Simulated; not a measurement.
## Bare LaAs nanocube (64 atoms): a reference run and its variants

The cell holds 64 atoms: 32 As and 32 La. Its edges and angles: a = 19.227 Å, b = 19.227 Å, c = 19.227 Å, α = 90.0°, β = 90.0°, γ = 90.0°. It derives from LaAs (rock-salt). Block of 4 x 4 x 4 atoms cut along {100} from rock-salt LaAs (a = 6.151 Å), 10 Å of vacuum; not relaxed, displaced by a Gaussian of 0.02 Å. Vacuum lies along a, b and c.

Geometry: as built.

Reference run: Kohn-Sham DFT, PBE, PAW (set soft_2), plane waves, cutoff 420 eV, Γ point, gaussian smearing of 0.025 eV.

```
r.m.s. force component                           : 0.5406 eV/Å
gap (highest filled to lowest empty level) : 0.8014 eV
SCF cycles                                       : 11
time                                             : 4 min on 4 threads of Arm Neoverse V1, shared host
```

Variants, in no order:
A. cutoff 200 eV
B. support functions medium
C. functional PBEsol

**Question.** Rank the variants by how far their forces lie from the reference's, least first.

B, A, C.

```csv
variant,"Δ force, r.m.s. (meV/Å)",share of r.m.s. force (%)
B. support functions medium,0.071,0.0131
A. cutoff 200 eV,50.8,9.40
C. functional PBEsol,112,20.7
```

[Logs are printed without paths, hosts, clocks, repeated set-up lines and the standing remarks that a program may print on its own settings, such as how far it seeks lower states.]

[Hosts, paths, dates, database ids (printed as entryN), source tags and the programs' standing remarks are cut or masked in the printed files.]
